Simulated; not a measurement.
**Cu (fcc) as a reference phase**

Wanted: Cu (fcc) at rest, in the settings of the defect cells.

Method: plane-wave PAW DFT, r2SCAN; relaxation of a reference phase for chemical potentials; PAW set soft_1.

## (1) Set-up

It takes space group Fm-3m (No. 225, cubic). Conventional cell: a = 3.615 Å, b = 3.615 Å, c = 3.615 Å, α = 90.00°, β = 90.00°, γ = 90.00°. Nearest to Cu lie 12 Cu at 2.56 Å.

## (2) Reference phase

Lattice and positions are set free, within the symmetry that the program keeps.

The input, Cu.r2scan/input.yaml:

```yaml
crystal:
  lattice:
    - [0.0, 1.80748, 1.80748]
    - [1.80748, 0.0, 1.80748]
    - [1.80748, 1.80748, 0.0]
  atoms:
    - { symbol: Cu, position: [0.0, 0.0, 0.0] }
basis:
  ecutwfc: 500
  xc_grid: 2
hamiltonian:
  xc: r2scan
  pseudopotentials: { kind: paw, paw: { folder: soft_1 } }
kpoints:
  mp_grid: { grid: [18, 18, 18] }
scf:
  occupations: { method: fermi_dirac, width: 0.05 }
  max_iter: 150
output:
  forces: true
  stress: true
relax:
  f_tol: 0.01
  max_steps: 60
  cell: {}
checkpoint:
  write: "../Cu.r2scan.run"
  compress: false
  write_wavefunctions: false
  write_every: 100000
```

Launch:

```
$ dft run input.yaml --threads 8 --pin off --max-ram 13189MiB --backend cpu --events-out ev --progress --plain --runs-dir out
```

Numbers of over 12 decimals in the logs are rounded to 6 here.

Log:

```text
[... repeated set-up lines and file paths are left out, and long positions are rounded to six places ...]
Engine: dft, aarch64-unknown-linux-gnu
Pseudopotentials: kind: paw
Pseudopotential: Cu, paw, valence charge 19, recommended cutoff 500 eV (meta_gga), soft_1/Cu.paw
Functional definition: r2SCAN
  parameter k0 = 0.174
  parameter k1 = 0.065
  parameter a1 = 4.9479
  exchange = r2scan_x(k0 = k0, k1 = k1, a1 = a1)
  correlation = r2scan_c
Crystal: 1 atoms, lattice volume = 11.810 Å³
Basis set: ecut = 500 eV, 307 PW (Γ), exchange–correlation on 40×40×40 points (8 copies of the dense FFT grid, shifted against one another)
Bands: 14, of which v1, the nominal top of the filled ones, is band 10 counted from 1 (9 counted from 0)
Symmetry: 48 space group operations
Space group: Fm-3m (ITA 225), of the structure as read, at distance tolerance 2.3e-5 Å
k-points: 195 of 5832
Non-local potential: Cu, projectors of the file, l = 0: 3, l = 1: 2, l = 2: 3, l = 3: 1
PAW form: soft (Blöchl's): semilocal exchange-correlation on the pseudo side does not see the compensation charge
PAW frozen core: Cu, regenerated for the run's functional (the file was generated under x = pbe(κ = 0.804, μ = 0.219515), c = pbe(β = 0.066725))
PAW one-centre angular grid: Cu, 590 points (default); XC on 160 Gauss nodes
Initial density: superposition of atomic densities (chi_scale 0.1, normalization cell)
Initial wavefunctions: pseudopotential atomic-orbital guess
Functional: x = r2scan, c = r2scan; τ floored in thin density (d = 2e-4 eV/Å³)
SCF iter   1: F=—  HF=-6631.734528 eV  |F-HF|=—  |Δ(HF+E_count)|=         —  Δρ=2.04e-1  dr2=2.98e0  dr2_τ=2.92e-3  ethr=3.10e-3  ⟨swp⟩=5.6  Hψ=13724  notcnv=0
preconditioner: auto → none  [metal: Δε(μ)=0.070 eV  Ē_g=16.759 eV  σ=0.050 eV  W_gap=0.32  n_scr=0 (ndim 8)  ℏωp=35.8 eV  f_vac=0.000  D(μ)=0.44/eV (n_scr^D=0)]
SCF iter   2: F=—  HF=-6632.050130 eV  |F-HF|=—  |Δ(HF+E_count)|=   3.16e-1  Δρ=2.02e-1  dr2=2.38e0  dr2_τ=3.78e-2  ethr=3.10e-3  ⟨swp⟩=2.8  Hψ=7222  notcnv=0  defer=51
SCF iter   3: F=—  HF=-6631.250130 eV  |F-HF|=—  |Δ(HF+E_count)|=   8.00e-1  Δρ=2.05e-2  dr2=4.19e-2  dr2_τ=1.03e-3  ethr=3.10e-3  ⟨swp⟩=2.7  Hψ=6765  notcnv=0  defer=61
SCF iter   4: F=—  HF=-6631.248706 eV  |F-HF|=—  |Δ(HF+E_count)|=   1.42e-3  Δρ=4.60e-3  dr2=2.19e-3  dr2_τ=2.49e-5  ethr=2.20e-4  ⟨swp⟩=2.9  Hψ=5319  notcnv=0  defer=61
SCF iter   5: F=—  HF=-6631.249912 eV  |F-HF|=—  |Δ(HF+E_count)|=   1.21e-3  Δρ=5.44e-3  dr2=1.98e-3  dr2_τ=4.64e-6  ethr=1.15e-5  ⟨swp⟩=2.0  Hψ=4639  notcnv=0  defer=61
SCF iter   6: F=—  HF=-6631.249568 eV  |F-HF|=—  |Δ(HF+E_count)|=   3.44e-4  Δρ=6.78e-5  dr2=1.64e-7  dr2_τ=1.55e-8  ethr=1.04e-5  ⟨swp⟩=1.7  Hψ=3315  notcnv=0  defer=61
SCF iter   7: F=—  HF=-6631.249574 eV  |F-HF|=—  |Δ(HF+E_count)|=   5.30e-6  Δρ=2.18e-5  dr2=3.31e-8  dr2_τ=5.99e-9  ethr=5.26e-10  ⟨swp⟩=4.2  Hψ=9101  notcnv=0
SCF iter   8: F=-6631.249574 eV  HF=-6631.249574 eV  |F-HF|=8.80e-10  |Δ(HF+E_count)|=   4.14e-9  Δρ=3.64e-6  dr2=7.79e-10  dr2_τ=6.03e-11  ethr=1.74e-10  ⟨swp⟩=2.0  Hψ=8207  notcnv=0
SCF 1 converged in 8 iterations: F = -6631.249574 eV  dr2 = 7.79e-10
  greatest PAW one-centre occupation: 1.001 electrons in one spin orbital (limit 2), on the Cu atom at site 0 (counted from 0), in its partial waves of l = 0
relax step   1: F+E_penalty+E_count = -6631.24957354 eV  Δ(F+E_penalty+E_count) = +0.000e0 eV  max|allowed force component| = 0.000e0 eV/Å  Δτ_max = 0.0000 Å  P = -4.437 GPa  Ω = 11.810 Å³  (8 SCF iters, dr2 threshold 1.00e-7 eV, accepted)
[... the SCF cycles and remarks between the steps are left out from here to the last step ...]
relax step   2: F+E_penalty+E_count = -6631.25339483 eV  Δ(F+E_penalty+E_count) = -3.821e-3 eV  max|allowed force component| = 0.000e0 eV/Å  Δτ_max = 0.0000 Å  P = -2.210 GPa  Ω = 11.631 Å³  energy of the carried Pulay correction = +8.937e-5 eV  (7 SCF iters, dr2 threshold 1.00e-7 eV, accepted)
relax step   3: F+E_penalty+E_count = -6631.25461637 eV  Δ(F+E_penalty+E_count) = -1.222e-3 eV  max|allowed force component| = 0.000e0 eV/Å  Δτ_max = 0.0000 Å  P = +0.137 GPa  Ω = 11.459 Å³  energy of the carried Pulay correction = +1.767e-4 eV  (7 SCF iters, dr2 threshold 1.00e-7 eV, accepted)
relax step   4: F+E_penalty+E_count = -6631.25461539 eV  Δ(F+E_penalty+E_count) = +9.752e-7 eV  max|allowed force component| = 0.000e0 eV/Å  Δτ_max = 0.0000 Å  P = -0.005 GPa  Ω = 11.469 Å³  energy of the carried Pulay correction = +1.716e-4 eV  (4 SCF iters, dr2 threshold 4.72e-8 eV, accepted)
Initial wavefunctions: pseudopotential atomic-orbital guess (no wavefunctions were taken with the density)
iter 1 solved again at ethr=1.16e-9 eV; its pass at ethr=3.10e-3 eV (dr2=2.20e-7 eV) is discarded
SCF iter   1: F=—  HF=-6631.254465 eV  |F-HF|=—  |Δ(HF+E_count)|=         —  Δρ=9.78e-5  dr2=3.29e-7  dr2_τ=4.23e-7  ethr=1.16e-9  ⟨swp⟩=3.4  Hψ=22352  notcnv=0
SCF iter   2: F=—  HF=-6631.254465 eV  |F-HF|=—  |Δ(HF+E_count)|=   2.83e-7  Δρ=1.22e-4  dr2=7.37e-7  dr2_τ=1.17e-8  ethr=1.16e-9  ⟨swp⟩=2.0  Hψ=4400  notcnv=0
SCF iter   3: F=—  HF=-6631.254466 eV  |F-HF|=—  |Δ(HF+E_count)|=   9.94e-7  Δρ=2.36e-4  dr2=3.45e-6  dr2_τ=3.74e-8  ethr=1.16e-9  ⟨swp⟩=2.0  Hψ=4601  notcnv=0  recentre
SCF iter   4: F=—  HF=-6631.254465 eV  |F-HF|=—  |Δ(HF+E_count)|=   9.72e-7  Δρ=3.46e-6  dr2=5.08e-10  dr2_τ=4.08e-11  ethr=1.16e-9  ⟨swp⟩=2.0  Hψ=4600  notcnv=0
SCF iter   5: F=—  HF=-6631.254465 eV  |F-HF|=—  |Δ(HF+E_count)|=  1.32e-10  Δρ=5.11e-7  dr2=7.97e-12  dr2_τ=2.68e-12  ethr=1.00e-12  ⟨swp⟩=3.7  Hψ=11974  notcnv=0
SCF iter   6: F=-6631.254465 eV  HF=-6631.254465 eV  |F-HF|=9.09e-13  |Δ(HF+E_count)|=  3.27e-11  Δρ=8.23e-8  dr2=3.51e-13  dr2_τ=1.86e-14  ethr=1.00e-12  ⟨swp⟩=4.6  Hψ=9455  notcnv=0
SCF 5 converged in 6 iterations: F = -6631.254465 eV  dr2 = 3.51e-13
relax step   5: F+E_penalty+E_count = -6631.25446513 eV  Δ(F+E_penalty+E_count) = +1.503e-4 eV  max|allowed force component| = 0.000e0 eV/Å  Δτ_max = 0.0000 Å  P = -0.023 GPa  Ω = 11.469 Å³  stress off target by 2.32e-2 GPa  SCF on the basis re-selected at this cell (its energy is not comparable with the rows above)  (6 SCF iters)
basis re-selected at this cell: Δ(F+E_penalty+E_count) = +1.503e-4 eV, ΔP = -0.018 GPa vs the last step (what re-selecting the basis moved, of the pressure what is left beyond the Pulay correction that the steps carried, after the strain that the cell walked [...]
SCF converged after 6 iterations
Free energy (F): -6631.254465 eV
Harris-Foulkes:  -6631.254465 eV  (|F-HF|=9.09e-13)
Internal energy: -6631.251921 eV  (E = F + TS)
E sigma→0 (E₀):  -6631.253193 eV
Entropy (-TS):   -0.002544 eV (-2.544 meV/atom)
Fermi energy:    16.743859 eV
--- Per-component energies (eV) ---
  E_band       = -383.767963
  E_kinetic    = 261.010524
  E_local      = -4462.419915  (includes V_loc(G=0)·N_el)
  E_nonlocal   = 898.147006
  E_hartree    = 1896.078809
  E_xc         = -62.713121
  E_vxc        = -91.458322  (∫ρ·V_xc dr)
  E_paw        = -1832.180746  (= ΣΔE_a)
  E_vpaw       = -787.085000  (= ΣTr[D̂ρ^β])
  E_aug_tail   = 0.000423  (compensation charges beyond the density's cutoff)
  E_vtau       = 5.879749  (kinetic-family band-sum trace: ∫τ·v_τ [+ j·A + Jᵃ·Aᵃ] dr)
  E_ewald      = -3328.873795
  E_core_change = -0.301107  (= ΣΔE_core)
  E_smearing   = -0.002544  (= −TS)
  E_closure    = 0.000000  (closes the sum)
  Σ components = -6631.254465   (vs F -6631.254465, Δ=0.00e0)
--- Forces (eV/Å), atoms counted from 1 ---
  atom   1  Cu    -0.00000000     0.00000000    -0.00000000
  max |Σ_I F_I| component: 1.15e-31 eV/Å
--- Stress (GPa, compression-positive) ---
       -0.023171       0.000000       0.000000
        0.000000      -0.023171       0.000000
        0.000000       0.000000      -0.023171
  P = ⅓ Tr σ = -0.0232 GPa (-0.232 kbar)
--- Relaxed structure (4 steps of the walk, 4 accepted, 1 SCFs on fresh bases) ---
  F+E_penalty+E_count = -6631.25446513 eV   max|allowed force component| = 0.000e0 eV/Å   (the final SCF, on the basis selected at the relaxed cell)
  cell:  # Å, volume = 11.4687 Å³
    - [0, 1.789897, 1.789897]
    - [1.789897, 0, 1.789897]
    - [1.789897, 1.789897, 0]
  atoms:
    - { symbol: Cu, position: [0.0, 0.0, 0.0] }
```

Wall time 2.4 s (8 threads of Arm Neoverse V2, shared host); peak memory 0.34 GiB; 15 s of CPU time.

Step by step:

```csv
step,energy less that of the first step (eV),largest force component (eV/Å),pressure (GPa),volume (Å³)
1,0.0000,0.0000,-4.44,11.81
2,-0.0038,0.0000,-2.21,11.63
3,-0.0050,0.0000,0.14,11.46
4,-0.0050,0.0000,-0.01,11.47
5*,-0.0049,0.0000,-0.02,11.47
```

Relaxation steps marked * repeat the geometry before them on a plane-wave basis chosen anew for their cell, so energy and pressure can jump there.

| conventional cell, symmetrised | before | after | change |
| --- | --- | --- | --- |
| a (Å) | 3.615 | 3.580 | -1.0 % |
| b (Å) | 3.615 | 3.580 | -1.0 % |
| c (Å) | 3.615 | 3.580 | -1.0 % |
| volume (Å³/atom) | 11.81 | 11.47 | -2.9 % |

Final coordinates:

```cif
data_structure
_symmetry_space_group_name_H-M 'P 1'
_symmetry_Int_Tables_number 1
_cell_length_a 2.5313
_cell_length_b 2.5313
_cell_length_c 2.5313
_cell_angle_alpha 60.000
_cell_angle_beta 60.000
_cell_angle_gamma 60.000
_cell_volume 11.47
loop_
_atom_site_label
_atom_site_type_symbol
_atom_site_fract_x
_atom_site_fract_y
_atom_site_fract_z
_atom_site_occupancy
Cu1 Cu 0.00000 0.00000 0.00000 1
```

Numbers from this step:

- energy per atom on the program's zero: -6631.2532 eV

The relaxation ends with a pressure of -0.02 GPa.

## (3) What came out

| Quantity | Value |
| --- | --- |
| volume per atom, start and end | 11.81 and 11.47 Å³ |
| cell vectors at the end, lengths | 2.531, 2.531, 2.531 Å |

What this shows: The cell shrank by 2.9 % in volume. The energy per atom is on the program's own zero and has a meaning only in differences between runs alike.

[Logs are printed without paths, hosts, clocks, repeated set-up lines and the standing remarks that a program may print on its own settings, such as how far it seeks lower states.]

[Elemental Th, Pa, Ac and Ra were run at their measured lattice, without relaxation.]

[Hosts, paths, dates, database ids (printed as entryN), source tags and the programs' standing remarks are cut or masked in the printed files.]
